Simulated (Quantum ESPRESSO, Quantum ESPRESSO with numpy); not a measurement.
# Band extrema and thermoelectric coefficients of ZnCdS2, part 7 of 7

Aim: where do the bands of ZnCdS2 have their extrema, how heavy are electrons and holes, and what Seebeck coefficient follows?

Quantum ESPRESSO 7.5; DFT LDA, scalar-relativistic, plane waves, GBRV ultrasoft pseudopotentials.

So far. Step 6 (Bands along a path): On this path the gap is direct, 1.27 eV, with the valence top at Γ and the conduction bottom at Γ. Step 7 (Effective masses): The refined gap is 1.266 eV, within a few meV of the value on the ground-state mesh.

**8. Transport from the interpolated bands (continued)**

Rigid bands, constant relaxation time; rows that the mesh does not resolve are left out; y agrees with x. Transport, by row, the first 40 of 41 rows:

| T (K) | doping (cm^-3, + holes) | mu - E_VBM (eV) | S x (uV/K) | S z (uV/K) | sigma/tau x (1/(Ω m s)) | sigma/tau z (1/(Ω m s)) | kappa_e/tau x (W/(m K s)) | kappa_e/tau z (W/(m K s)) | S² sigma/tau x (W/(m K² s)) | S² sigma/tau z (W/(m K² s)) | R_H, B along z (cm³/C) | Lorenz number (1e-8 V²/K²) | conductivity mass (m_e) | minority/majority carriers | mean S with tau ~ 1/DOS (uV/K) |
| --- | --- | --- | --- | --- | --- | --- | --- | --- | --- | --- | --- | --- | --- | --- | --- |
| 300 | -1.00e21 | 2.497 | -9.3 | -6.9 | 5.50e19 | 5.95e19 | 4.07e14 | 4.32e14 | 4.81e9 | 2.87e9 | -0.00621 | 2.45 | 0.499 | 6.50e-44 | 6.1 |
| 300 | -3.00e20 | 2.001 | -15.1 | -15.2 | 2.55e19 | 2.95e19 | 1.87e14 | 2.13e14 | 5.82e9 | 6.81e9 | -0.0209 | 2.43 | 0.315 | 4.50e-35 | -0.8 |
| 300 | -1.00e20 | 1.689 | -25.1 | -26.5 | 1.16e19 | 1.31e19 | 8.30e13 | 9.52e13 | 7.31e9 | 9.21e9 | -0.0624 | 2.4 | 0.233 | 2.40e-29 | -5.2 |
| 300 | 1.00e17 | 0.1637 | 765.8 | 760.4 | 2.97e15 | 1.64e15 | 1.64e10 | 9.08e9 | 1.74e9 | 9.46e8 | 172 | 1.84 | 1.11 | 4.00e-18 | 717.4 |
| 300 | 1.00e18 | 0.1041 | 567.5 | 562.1 | 2.98e16 | 1.64e16 | 1.64e11 | 9.08e10 | 9.58e9 | 5.17e9 | 17.1 | 1.84 | 1.11 | 4.00e-20 | 519.2 |
| 300 | 3.00e18 | 0.0753 | 473 | 467.8 | 8.93e16 | 4.90e16 | 4.94e11 | 2.73e11 | 2.00e10 | 1.07e10 | 5.7 | 1.85 | 1.11 | 4.40e-21 | 424.9 |
| 300 | 1.00e19 | 0.0431 | 370.1 | 365.1 | 2.98e17 | 1.63e17 | 1.66e12 | 9.12e11 | 4.08e10 | 2.18e10 | 1.69 | 1.85 | 1.11 | 3.80e-22 | 322.7 |
| 300 | 3.00e19 | 0.0115 | 277.6 | 273.4 | 8.98e17 | 4.89e17 | 5.04e12 | 2.76e12 | 6.92e10 | 3.65e10 | 0.552 | 1.87 | 1.11 | 3.70e-23 | 232.1 |
| 300 | 1.00e20 | -0.0303 | 181.2 | 179 | 3.02e18 | 1.62e18 | 1.76e13 | 9.46e12 | 9.90e10 | 5.19e10 | 0.154 | 1.94 | 1.1 | 2.20e-24 | 140.8 |
| 300 | 3.00e20 | -0.0871 | 106.1 | 105.2 | 8.97e18 | 4.78e18 | 5.68e13 | 2.96e13 | 1.01e11 | 5.28e10 | 0.0432 | 2.1 | 1.12 | 8.20e-26 | 72.9 |
| 300 | 1.00e21 | -0.1983 | 53.9 | 46.9 | 2.78e19 | 1.42e19 | 1.98e14 | 9.75e13 | 8.07e10 | 3.12e10 | 0.00907 | 2.35 | 1.21 | 3.30e-28 | 23 |
| 600 | -3.00e20 | 1.995 | -28.9 | -28.9 | 2.54e19 | 2.92e19 | 3.66e14 | 4.19e14 | 2.11e10 | 2.43e10 | -0.021 | 2.4 | 0.317 | 9.70e-18 | -1.1 |
| 600 | -1.00e20 | 1.681 | -50.1 | -50.9 | 1.14e19 | 1.29e19 | 1.58e14 | 1.80e14 | 2.85e10 | 3.35e10 | -0.063 | 2.32 | 0.237 | 1.30e-14 | -13.2 |
| 600 | -3.00e19 | 1.467 | -94.6 | -96.1 | 4.18e18 | 4.66e18 | 5.40e13 | 6.06e13 | 3.74e10 | 4.31e10 | -0.21 | 2.16 | 0.195 | 2.60e-12 | -49.1 |
| 600 | -1.00e19 | 1.349 | -158.4 | -160.3 | 1.54e18 | 1.70e18 | 1.84e13 | 2.05e13 | 3.86e10 | 4.36e10 | -0.632 | 2 | 0.177 | 7.70e-11 | -93.9 |
| 600 | -3.00e18 | 1.262 | -247.8 | -249.5 | 4.84e17 | 5.31e17 | 5.48e12 | 6.11e12 | 2.97e10 | 3.31e10 | -2.11 | 1.9 | 0.169 | 1.40e-9 | -177.3 |
| 600 | -1.00e18 | 1.197 | -337.8 | -339.4 | 1.64e17 | 1.80e17 | 1.82e12 | 2.03e12 | 1.87e10 | 2.07e10 | -6.33 | 1.86 | 0.167 | 1.50e-8 | -266.3 |
| 600 | -1.00e17 | 1.074 | -534.1 | -535.6 | 1.65e16 | 1.81e16 | 1.81e11 | 2.02e11 | 4.71e9 | 5.19e9 | -63.3 | 1.84 | 0.165 | 1.60e-6 | -462.2 |
| 600 | 1.00e17 | 0.3832 | 855.6 | 850.3 | 2.93e15 | 1.55e15 | 3.30e10 | 1.68e10 | 2.14e9 | 1.12e9 | 134 | 1.86 | 1.14 | 1.60e-6 | 801.3 |
| 600 | 1.00e18 | 0.264 | 657.3 | 652 | 2.93e16 | 1.55e16 | 3.29e11 | 1.67e11 | 1.27e10 | 6.59e9 | 13.4 | 1.86 | 1.14 | 1.60e-8 | 604.2 |
| 600 | 3.00e18 | 0.207 | 562.7 | 557.4 | 8.78e16 | 4.65e16 | 9.88e11 | 5.01e11 | 2.78e10 | 1.45e10 | 4.46 | 1.86 | 1.14 | 1.70e-9 | 509.7 |
| 600 | 1.00e19 | 0.144 | 459.3 | 454 | 2.93e17 | 1.55e17 | 3.30e12 | 1.67e12 | 6.18e10 | 3.19e10 | 1.33 | 1.86 | 1.14 | 1.50e-10 | 406.4 |
| 600 | 3.00e19 | 0.0851 | 365.5 | 360.3 | 8.78e17 | 4.64e17 | 9.95e12 | 5.04e12 | 1.17e11 | 6.02e10 | 0.439 | 1.87 | 1.14 | 1.70e-11 | 313.1 |
| 600 | 1.00e20 | 0.0155 | 265.1 | 259.9 | 2.92e18 | 1.53e18 | 3.37e13 | 1.70e13 | 2.05e11 | 1.04e11 | 0.126 | 1.91 | 1.15 | 1.30e-12 | 213.7 |
| 600 | 3.00e20 | -0.0612 | 179.7 | 174 | 8.62e18 | 4.49e18 | 1.05e14 | 5.24e13 | 2.79e11 | 1.36e11 | 0.0381 | 2.01 | 1.17 | 9.80e-14 | 130.1 |
| 600 | 1.00e21 | -0.1839 | 105.5 | 98.8 | 2.72e19 | 1.36e19 | 3.62e14 | 1.84e14 | 3.03e11 | 1.32e11 | 0.00906 | 2.22 | 1.24 | 2.70e-15 | 58.7 |
| 900 | -3.00e20 | 1.984 | -43.6 | -43.1 | 2.50e19 | 2.87e19 | 5.32e14 | 6.02e14 | 4.75e10 | 5.34e10 | -0.0212 | 2.35 | 0.322 | 8.20e-12 | -2.5 |
| 900 | -1.00e20 | 1.667 | -74.4 | -75.5 | 1.11e19 | 1.26e19 | 2.21e14 | 2.51e14 | 6.14e10 | 7.18e10 | -0.0636 | 2.22 | 0.243 | 1.50e-9 | -24.7 |
| 900 | -3.00e19 | 1.444 | -133.5 | -135.3 | 3.98e18 | 4.46e18 | 7.30e13 | 8.22e13 | 7.10e10 | 8.17e10 | -0.212 | 2.04 | 0.204 | 8.70e-8 | -74.4 |
| 900 | -1.00e19 | 1.31 | -208.2 | -210.3 | 1.44e18 | 1.60e18 | 2.48e13 | 2.78e13 | 6.23e10 | 7.06e10 | -0.638 | 1.92 | 0.189 | 1.50e-6 | -138.9 |
| 900 | -3.00e18 | 1.197 | -303.4 | -305.5 | 4.46e17 | 4.94e17 | 7.47e12 | 8.36e12 | 4.11e10 | 4.61e10 | -2.13 | 1.87 | 0.183 | 2.10e-5 | -230 |
| 900 | -1.00e18 | 1.106 | -395.4 | -397.5 | 1.50e17 | 1.66e17 | 2.51e12 | 2.80e12 | 2.35e10 | 2.63e10 | -6.39 | 1.86 | 0.181 | 2.00e-4 | -321 |
| 900 | -1.00e17 | 0.9264 | -584 | -589.8 | 1.55e16 | 1.71e16 | 4.31e11 | 3.76e11 | 5.28e9 | 5.94e9 | -62.1 | 2.87 | 0.18 | 0.02 | -516 |
| 900 | 1.00e17 | 0.624 | 730.4 | 558.6 | 3.19e15 | 1.83e15 | 9.15e11 | 8.84e11 | 1.70e9 | 5.72e8 | 60.9 | 36.7 | 1.05 | 0.02 | -615.2 |
| 900 | 1.00e18 | 0.4469 | 712.5 | 705.1 | 2.82e16 | 1.46e16 | 5.80e11 | 3.59e11 | 1.43e10 | 7.25e9 | 11.3 | 2.38 | 1.19 | 2.10e-4 | 554.8 |
| 900 | 3.00e18 | 0.3616 | 619.8 | 614.5 | 8.46e16 | 4.36e16 | 1.48e12 | 7.91e11 | 3.25e10 | 1.65e10 | 3.79 | 1.96 | 1.19 | 2.30e-5 | 549.5 |
| 900 | 1.00e19 | 0.2676 | 516.5 | 511.4 | 2.82e17 | 1.45e17 | 4.83e12 | 2.53e12 | 7.51e10 | 3.80e10 | 1.14 | 1.91 | 1.19 | 2.10e-6 | 456.7 |
| 900 | 3.00e19 | 0.1808 | 422.4 | 417.4 | 8.44e17 | 4.35e17 | 1.45e13 | 7.57e12 | 1.51e11 | 7.58e10 | 0.376 | 1.91 | 1.19 | 2.30e-7 | 363.7 |
| 900 | 1.00e20 | 0.0819 | 320.7 | 315.9 | 2.80e18 | 1.44e18 | 4.86e13 | 2.54e13 | 2.88e11 | 1.44e11 | 0.11 | 1.93 | 1.2 | 1.90e-8 | 262.6 |
| 900 | 3.00e20 | -0.0186 | 231.9 | 227.5 | 8.30e18 | 4.23e18 | 1.47e14 | 7.75e13 | 4.47e11 | 2.19e11 | 0.0345 | 1.98 | 1.22 | 1.70e-9 | 175.1 |

Mean of the diagonal. Seebeck coefficient against p-type doping:

| p-type doping (cm^-3) | 300 K (μV/K) | 600 K (μV/K) | 900 K (μV/K) |
| --- | --- | --- | --- |
| 1.0e17 | 764 | 854 | 673 |
| 1.0e18 | 566 | 656 | 710 |
| 3.0e18 | 471 | 561 | 618 |
| 1.0e19 | 368 | 458 | 515 |
| 3.0e19 | 276 | 364 | 421 |
| 1.0e20 | 180 | 263 | 319 |
| 3.0e20 | 106 | 178 | 230 |
| 1.0e21 | 51.5 | 103 | 146 |

Density of states against energy, zero at the valence-band maximum; read off at these points:

energy (eV), density of states (states/eV/cell) and a bar:
```
    -1.48       5.76 ##############################
    -1.40       4.08 #####################
    -1.20       3.36 ##################
    -1.00       2.67 ##############
    -0.80       1.93 ##########
    -0.60       1.53 ########
    -0.40       1.21 ######
    -0.20       0.70 ####
     0.00       0.04 
     0.20       0.00 
     0.40       0.00 
     0.60       0.00 
     0.80       0.00 
     1.00       0.00 
     1.20       0.00 
     1.40       0.02 
     1.60       0.03 
     1.80       0.07 
     2.00       0.06 
     2.20       0.10 #
     2.40       0.14 #
     2.60       0.23 #
```

Settings: bands on 18×18×8 points, 1503 star functions (5 a point), sums on 90×90×48; no shift of the gap.

The thermal density-of-states mass of electrons, 0.14 mₑ, agrees with 0.14 mₑ from the curvature and the valley count.

**9. Summary of results**

```
gap                                                      : 1.266 eV, direct
valence-band maximum                                     : Γ
conduction-band minimum                                  : Γ
electron masses (mₑ)                                     : 0.132, 0.141, 0.141
hole masses along [100], from the top branch down (mₑ)   : 1.61, 0.143
hole masses along [001], from the top branch down (mₑ)   : 1.65, 1.65
Seebeck coefficient at 300 K, p-type 1e19 cm⁻³ (x, y, z) : 370, 370, 365 µV/K
```

In words: ZnCdS2 has a direct gap of 1.27 eV at this level, from Γ to Γ, with conductivity masses of 0.14 mₑ (from the curvature) for electrons and 1.1 mₑ (thermal average) for holes. The conduction valley is nearly isotropic. The valence top is 2-fold degenerate, so holes have several branches whose masses depend on direction. At 1e20 cm⁻³ and 300 K the power factor over τ is larger for holes, by a factor of 10; equal relaxation times are assumed, which favours heavy bands. In a two-band k·p picture mₑ/m* = 1 + E_P/E_g, which gives a Kane energy of 8 eV: the mass scales with the gap, so a level that opens the gap makes the electrons heavier. Between 1e17 and 1e18 cm⁻³ the Seebeck coefficient of holes falls by 198 µV/K, the (k/e) ln 10 = 198 µV/K a decade of a non-degenerate gas. The Lorenz number goes from 1.84 there (1.86 for one parabolic band at constant τ) to 2.35 at 1e21 cm⁻³, near the degenerate limit of 2.44, in 1e-8 V²/K². Semilocal functionals usually give gaps that are too small, and light masses that are too light along with them. Spin–orbit coupling is left out, which can shift and split bands of the heavier elements.

Measured cost of this study's runs, whether or not they are used above (Quantum ESPRESSO's pw.x, LDA, ZnCdS2, 4 atoms, cutoff 45 Ry), all on 4 MPI ranks of Intel Xeon Platinum 8488C (Sapphire Rapids), shared host:

| run | k-mesh | dense mesh | runs | wall time |
| --- | --- | --- | --- | --- |
| SCF | 6×6×4 | – | 1 | 12 s |
| cell relaxation | 9×9×4 | – | 1 | 3.6 min |
| SCF | 9×9×4 | – | 1 | 21 s |
| states at fixed density | 18×18×8 | 18×18×8 | 1 | 74 s |
| bands at fixed density | – | – | 2 | 22 to 26 s each |

Each time is that of one step. Some steps read the files of earlier runs, which need not all be listed here.

[Launcher and loader lines and one remark on files are left out of these logs.]

[Logs are printed without paths, hosts, clocks, repeated set-up lines and the standing remarks that a program may print on its own settings, such as how far it seeks lower states.]

[Hosts, paths, dates, database ids (printed as entryN), source tags and the programs' standing remarks are cut or masked in the printed files.]
